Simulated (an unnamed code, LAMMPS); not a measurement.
# A ladder of settings on liquid mixture of diethyl ether and H2O at 380 K (219 atoms)

Aim: see how far forces, energy, pressure and gap of liquid mixture of diethyl ether and H2O at 380 K (219 atoms) move when the settings change, and what each change costs. A setting counts as converged where the r.m.s. difference of forces stays under 1 % of the r.m.s. force.

Calculated with the unnamed code; Kohn-Sham DFT, PBE+D4, PAW (set soft_2), plane waves.

Most raw output is cut from this account.

## Step 1: The starting structure

The cell holds 219 atoms: 36 C, 37 O and 146 H. Cell: a = 13.685 Å, b = 13.685 Å, c = 13.685 Å, α = 90.0°, β = 90.0°, γ = 90.0°. 9 diethyl ether, 28 H2O placed at random, at 0.759 g/cm³; overlaps pushed apart, then 10 ps at 450 K with MMFF94 bonds, angles, torsions, charges and radii (Halgren, J. Comput. Chem. 17, 490 (1996)) in harmonic and 12-6 forms; SPC/E water (Berendsen, Grigera and Straatsma, J. Phys. Chem. 91, 6269 (1987)). Snapshot after 20 ps at 380 K and fixed volume.

Before any run, some limits are plain. The network of contacts between molecules at the start is that of the classical potential that made the cell, and needn't be the one that DFT or experiment would give. The density was typed from a rule of thumb and may lie off the real one at this temperature. Only the Γ point is sampled, in a cell whose shortest periodic width is 14 Å.

## Step 2: The classical run that made the cell

A classical potential makes the cell, at a small fraction of what the same run would cost in DFT.

This step: classical MD, MMFF94 bonds, angles, torsions, charges and radii (Halgren, J. Comput. Chem. 17, 490 (1996)) in harmonic and 12-6 forms; SPC/E water (Berendsen, Grigera and Straatsma, J. Phys. Chem. 91, 6269 (1987)) (LAMMPS 22 Jul 2025 - Update 4).

File in.lmp:

```
# liquid mixture of diethyl ether and H2O
units real
atom_style full
boundary p p p
bond_style harmonic
angle_style harmonic
dihedral_style opls
improper_style harmonic
special_bonds lj 0 0 0.5 coul 0 0 0.75
read_data data.lmp
neigh_modify delay 0 every 1 check yes one 4000
comm_modify cutoff 12.0
timestep 0.5
thermo_style custom step time temp pe press density
thermo_modify norm yes
# push overlapping molecules apart
pair_style soft 2.6
pair_coeff * * 0.0
variable a equal ramp(1,60)
fix ad all adapt 1 pair soft a * * v_a
velocity all create 450 595628 mom yes dist gaussian
fix lim all nve/limit 0.03
fix lan all langevin 450 450 50 595629 zero yes
thermo 1000
run 3000 post no
unfix ad
pair_style lj/cut/coul/long 9.0
pair_modify mix arithmetic tail yes
pair_coeff 1 1 0.0678 3.3680   # C
pair_coeff 2 2 0.0763 3.0430   # O
pair_coeff 3 3 0.0216 2.5400   # H
pair_coeff 4 4 0.1553 3.1660   # O
pair_coeff 5 5 0.0000 1.0000   # H
kspace_style pppm 1.0e-4
# [... 18 lines left out ...]
compute msd all msd com yes
thermo 5000
fix md all nvt temp 380 380 100
run 20000 post no
print "== T380: mean square displacement over the hold $(c_msd[4]:%.2f) A^2"
unfix md
uncompute msd
write_dump all custom T380.dump id type xs ys zs modify sort id
```

Run with:

```
$ lmp -in in.lmp -log none -nocite
```

The input also reads data.lmp (atoms, bonds and types; not printed here).

## Step 3: Plane-wave single point

This run is the reference for what follows, at a cutoff of 420 eV.

File input.yaml:

```yaml
crystal:
  lattice:
    - [13.68526, 0.0, 0.0]
    - [0.0, 13.68526, 0.0]
    - [0.0, 0.0, 13.68526]
  atoms:
    - { symbol: C, position: [0.88442, 0.44238, 0.5704] }
    - { symbol: C, position: [0.87183, 0.49505, 0.47229] }
    - { symbol: O, position: [0.9542, 0.55833, 0.44646] }
    - { symbol: C, position: [0.92983, 0.61004, 0.35831] }
    - { symbol: C, position: [0.01274, 0.67659, 0.32629] }
    - { symbol: H, position: [0.95768, 0.40914, 0.57367] }
    - { symbol: H, position: [0.8247, 0.39473, 0.58043] }
    - { symbol: H, position: [0.87756, 0.50374, 0.62559] }
    - { symbol: H, position: [0.86, 0.43781, 0.41626] }
    - { symbol: H, position: [0.80813, 0.54485, 0.48216] }
    - { symbol: H, position: [0.89743, 0.55581, 0.30866] }
    - { symbol: H, position: [0.86699, 0.64942, 0.378] }
    - { symbol: H, position: [0.04095, 0.71781, 0.3903] }
    - { symbol: H, position: [0.07929, 0.63735, 0.29632] }
    - { symbol: H, position: [0.97916, 0.72789, 0.27712] }
    - { symbol: C, position: [0.21, 0.89363, 0.05969] }
    - { symbol: C, position: [0.1636, 0.95216, 0.14502] }
    - { symbol: O, position: [0.24088, 0.98867, 0.20546] }
    - { symbol: C, position: [0.29035, 0.07491, 0.16969] }
    - { symbol: C, position: [0.36048, 0.12003, 0.24813] }
    - { symbol: H, position: [0.17276, 0.90845, 0.99417] }
    - { symbol: H, position: [0.20691, 0.81499, 0.07832] }
    - { symbol: H, position: [0.28539, 0.91761, 0.05085] }
    - { symbol: H, position: [0.12205, 0.01928, 0.12042] }
    - { symbol: H, position: [0.11158, 0.90408, 0.18878] }
    - { symbol: H, position: [0.31132, 0.05981, 0.09713] }
    - { symbol: H, position: [0.23274, 0.13404, 0.1539] }
    - { symbol: H, position: [0.31912, 0.1435, 0.30908] }
    - { symbol: H, position: [0.41999, 0.06471, 0.26809] }
    - { symbol: H, position: [0.40273, 0.18416, 0.22194] }
    - { symbol: C, position: [0.91083, 0.45744, 0.88863] }
    - { symbol: C, position: [0.99597, 0.3878, 0.86784] }
    [... 181 atom lines left out ...]
    - { symbol: O, position: [0.4113, 0.2378, 0.50958] }
    - { symbol: H, position: [0.41882, 0.28041, 0.56846] }
    - { symbol: H, position: [0.42904, 0.27569, 0.44967] }
    - { symbol: O, position: [0.73076, 0.41625, 0.26619] }
    - { symbol: H, position: [0.76368, 0.4597, 0.21753] }
    - { symbol: H, position: [0.68618, 0.4561, 0.30819] }
kpoints:
  mp_grid: { grid: [1, 1, 1] }
hamiltonian:
  xc: pbe
  dispersion: d4
scf:
  occupations: { method: gaussian, width: 0.025 }
output:
  forces: true
  stress: true
  populations: true
  dos:
    method: { smearing: { sigma: 0.08 } }
    de: 0.1
    projected: { site_lists: { C: [C], H: [H], O: [O] } }
  eigenvalues: true
  write_density: true
  write_potential: true
  volumetric_format: npy
  elf: true
```

Run with:

```
$ dft run input.yaml --threads 4 --pin off --max-ram 8192MiB --backend cpu --events-out ev --progress --plain --runs-dir out
```

The job ended after 50 s (4 threads of Arm Neoverse V2, shared host; peak memory 3.4 GiB).

The program notes that the exchange-correlation potential is rough where the density is thin.

The run gave:

| Property | Result |
| --- | --- |
| free energy | -32368.6458 eV |
| free energy per atom | -147.8020 eV/atom |
| SCF cycles | 10 |
| pressure | 0.1018 GPa |
| r.m.s. force component | 0.7701 eV/Å |
| longest force | 3.431 eV/Å |
| Fermi energy | 0.009374 eV |
| gap (highest filled to lowest empty level) | 3.679 eV |
| spilling of the projection | 0.0131 |

The r.m.s. force component of 0.77 eV/Å and the pressure of 0.10 GPa set the scale for the differences below.

## Step 4: Cutoff 200 eV

A lower cutoff means fewer plane waves; the question is what that does to the forces. It goes from 420 to 200 eV.

input.yaml, the sections that differ from step 3:

```yaml
output:
  forces: true
  stress: true
  populations: true
  dos:
    method: { smearing: { sigma: 0.15 } }
    de: 0.1
    projected: { site_lists: { C: [C], H: [H], O: [O] } }
  eigenvalues: true
basis:
  ecutwfc: "200 eV"
# crystal, kpoints, hamiltonian, scf: as in step 3
```

It took 23 s on 4 threads; peak memory 1.4 GiB.

The program notes that the cutoff lies under the one recommended for these potentials.

Forces differ from the reference by 560 meV/Å r.m.s., 73 % of their size, far over a tolerance of 1 %; the energy by +1473 meV/atom, the pressure by +0.74 GPa and the gap by -0.23 eV. The setting is coarser than the default on purpose.

## Step 5: Cutoff 250 eV

The basis is cut, and this run measures the price in accuracy. It goes from 420 to 250 eV.

Edit input.yaml of step 4 so:

```diff
@@ -19,3 +19,3 @@
   dos:
-    method: { smearing: { sigma: 0.15 } }
+    method: { smearing: { sigma: 0.08 } }
     de: 0.1
@@ -24,2 +24,2 @@
 basis:
-  ecutwfc: "200 eV"
+  ecutwfc: "250 eV"
```

It took 27 s on 4 threads; peak memory 1.8 GiB; 1.7 min of CPU time.

Forces differ from the reference by 227 meV/Å r.m.s., 29 % of their size, far over a tolerance of 1 %; the energy by +458 meV/atom, the pressure by +0.75 GPa and the gap by -0.086 eV. The setting is coarser than the default on purpose.

## Step 6: Accuracy high

The program's preset is set to high. The cutoff stays at 420 eV, so this doesn't test the plane-wave basis.

Edit input.yaml of step 5 so:

```diff
@@ -19,3 +19,3 @@
   dos:
-    method: { smearing: { sigma: 0.08 } }
+    method: { smearing: { sigma: 0.15 } }
     de: 0.1
@@ -23,3 +23,2 @@
   eigenvalues: true
-basis:
-  ecutwfc: "250 eV"
+accuracy: high
```

Elapsed: 55 s, on 4 threads; peak memory 3.6 GiB.

Forces differ from the reference by 0.009 meV/Å r.m.s., 0.0012 % of their size, well within a tolerance of 1 %.

## Step 7: Functional BLYP+D4

BLYP pairs Becke exchange with LYP correlation, a common choice for molecules and liquids; it tends to underbind solids. Besides, the parameters of the dispersion term change with the functional.

This step: Kohn-Sham DFT, BLYP+D4, PAW (set soft_2), plane waves (unnamed code).

input.yaml, the sections that differ from step 6:

```yaml
hamiltonian:
  xc: blyp
  dispersion: d4
output:
  forces: true
  stress: true
  populations: true
  dos:
    method: { smearing: { sigma: 0.08 } }
    de: 0.1
    projected: { site_lists: { C: [C], H: [H], O: [O] } }
  eigenvalues: true
# crystal, kpoints, scf: as in step 6
# accuracy: removed
```

Elapsed: 2.4 min, on 4 threads; peak memory 3.5 GiB; 9.5 min of CPU time.

Forces differ from the reference by 96 meV/Å r.m.s., 12 % of their size; the pressure by +0.084 GPa and the gap by +0.063 eV. It took 2.4 min and 23 cycles; the reference's time can't be set against it, since the two runs asked for unlike analyses.

## Step 8: Changed: scf.mixing.algorithm = "broyden" and scf.mixing.beta = 0.9

Changed here: scf.mixing.algorithm = "broyden" and scf.mixing.beta = 0.9.

This step: Kohn-Sham DFT, PBE+D4, PAW (set soft_2), plane waves (unnamed code).

Edit input.yaml of step 7 so:

```diff
@@ -10,3 +10,3 @@
 hamiltonian:
-  xc: blyp
+  xc: pbe
   dispersion: d4
@@ -14,2 +14,3 @@
   occupations: { method: gaussian, width: 0.025 }
+  mixing: { algorithm: broyden, beta: 0.9 }
 output:
```

The job ended after 48 s (4 threads; peak memory 3.4 GiB; 3.1 min of CPU time).

Forces differ from the reference by 0.006 meV/Å r.m.s., 8.0e-4 % of their size, well within a tolerance of 1 %.

## Step 9: All settings compared

Differences are against the plane-wave reference (Kohn-Sham DFT, PBE+D4, PAW (set soft_2), plane waves), whose r.m.s. force component is 0.770 eV/Å. Energies are set beside the reference only for runs with its functional, potentials and electron count. The program adds a Pulay correction for the finite basis to its stress, so pressure follows the cutoff otherwise than in a code without one. Times are for 4 threads of Arm Neoverse V2, shared host. The reference's time includes ELF and grids, which some other runs skip.

```csv
run,"Δ force, r.m.s. (meV/Å)",share of r.m.s. force (%),Δ energy (meV/atom),Δ pressure (GPa),Δ gap (eV),cycles,time,host memory (GiB)
reference,-,-,-,-,-,10,50 s,3.4
cutoff 200 eV,560,72.8,1473,0.742,-0.234,10,23 s,1.4
cutoff 250 eV,227,29.5,458,0.746,-0.0864,10,27 s,1.8
accuracy high,0.009,0.0012,0,0,0,12,55 s,3.6
functional BLYP+D4,95.6,12.4,-,0.084,0.063,23,2.4 min,3.5
scf.mixing.algorithm = "broyden" and scf.mixing.beta = 0.9,0.006,8.0e-4,0,0,0,10,48 s,3.4
```

## Step 10: What the reference run shows

The comparisons rest on this run, so its electronic structure is set out here.

Length of the force by element:

```csv
element,coordination,atoms,mean length of the force (eV/Å),spread,least,most
C,all,36,1.85,0.676,0.556,3.43
H,all,146,1.07,0.486,0.108,2.72
O,all,37,0.932,0.622,0.0838,2.70
```

Löwdin charges by element (they lack the spilled electrons, 0.031 e an atom on average):

```csv
element,coordination,atoms,mean charge (e),spread,least,most
C,all,36,-0.256,0.206,-0.489,-0.0261
H,all,146,0.265,0.100,0.148,0.420
O,all,37,-0.614,0.159,-0.746,-0.321
```

States in the cell by windows of 1 eV, zero at the Fermi level; the larger projections on atomic orbitals stand beside the total:

```csv
from (eV),to (eV),total,O p,H s,C p
-14,-13,0.0,0.0,0.0,0.0
-13,-12,9.8,1.4,2.9,1.7
-12,-11,24.2,2.5,7.4,5.4
-11,-10,5.4,2.3,1.6,0.6
-10,-9,43.1,26.5,12.2,3.4
-9,-8,43.5,15.9,10.1,16.0
-8,-7,29.4,4.2,6.4,17.7
-7,-6,43.0,12.8,9.6,17.8
-6,-5,73.2,25.6,17.1,26.8
-5,-4,53.8,22.2,11.9,17.2
-4,-3,53.9,50.0,1.4,1.6
-3,-2,19.8,14.6,3.0,1.9
-2,-1,2.9,2.1,0.4,0.3
-1,1,0.0,0.0,0.0,0.0
1,2,2.0,0.1,1.0,0.1
2,3,14.1,0.6,6.5,0.7
3,4,30.3,1.2,12.3,2.6
4,5,44.5,2.0,14.6,6.4
```

The curve was stored every 0.100 eV, coarse against its broadening of 0.08 eV, so these counts are rough.

Between -23 and -14 eV lie 110 more states.

The levels nearest the highest filled one (over half full), pooled over k-points and spins:

```csv
level less the highest filled one (eV),occupation
-0.742,2
-0.657,2
-0.571,2
-0.482,2
-0.161,2
0,2
3.68,0
4.05,0
4.16,0
4.31,0
4.52,0
4.59,0
```

ELF in the bc plane at fractional x = 0.244, with atoms of O and H and C within 0.2 Å of it. It is the smooth field of the valence electrons, not physical close to the nuclei.

Ten even steps from '0' (0.00 × 1e-1) to '9' (9.97 × 1e-1), each cell a mean:
```
0012224651001110379995001688863000123320
0011112220001113566774102688763000011100
0000012210000014742688600255663000000000
0000367776201222445899940001111110000000
1001477788401331112588830001356641000011
6520377776300110000011100003688763000135
7763022211000000001111000001456898200257
6786200000024431133342000110012553101577
7773000000368884122331014655200013552366
1112223102687688300000037768830677788301
0489777611798777300000147657831897687500
0478747840255443100000036777620354553100
0037877620000000000000001223100000000011
3003554200000000000111000000000000002466
5200000000000001344687400000015761013677
7200011100000015787788510000248996001589
3100023210000025787764200002577874100245
7620000000000013456774000001588765200256
5753454310000000013430023465224443101686
5755999962000000000002677789500000001476
2235899984000000000004786476300144322223
0023344420000000000001467897200699756641
0000000000000000012100013664100487667873
0000111110000000168861000124430023356652
```
Columns run along b (13.7 Å), rows up along c (13.7 Å). Atoms in or near the plane, at fractional coordinates: O at (0.99, 0.21), H at (0.13, 0.15), C at (0.45, 0.89), H at (0.51, 0.85), O at (0.65, 0.57), H at (0.80, 0.70), O at (0.13, 0.50), H at (0.07, 0.54), H at (0.79, 0.56), O at (0.62, 0.14), H at (0.67, 0.19), H at (0.64, 0.07), H at (0.78, 0.34), H at (0.51, 0.36) and more.

(Continued in part 2 of 2.)

[Logs are printed without paths, hosts, clocks, repeated set-up lines and the standing remarks that a program may print on its own settings, such as how far it seeks lower states.]

[Hosts, paths, dates, database ids (printed as entryN), source tags and the programs' standing remarks are cut or masked in the printed files.]

[The MMFF94 radii named for the starting cell were scaled by 0.96; in molecules described by MMFF94, hydrogen bound to N, O or S took a small fixed 12-6 site in their place.]
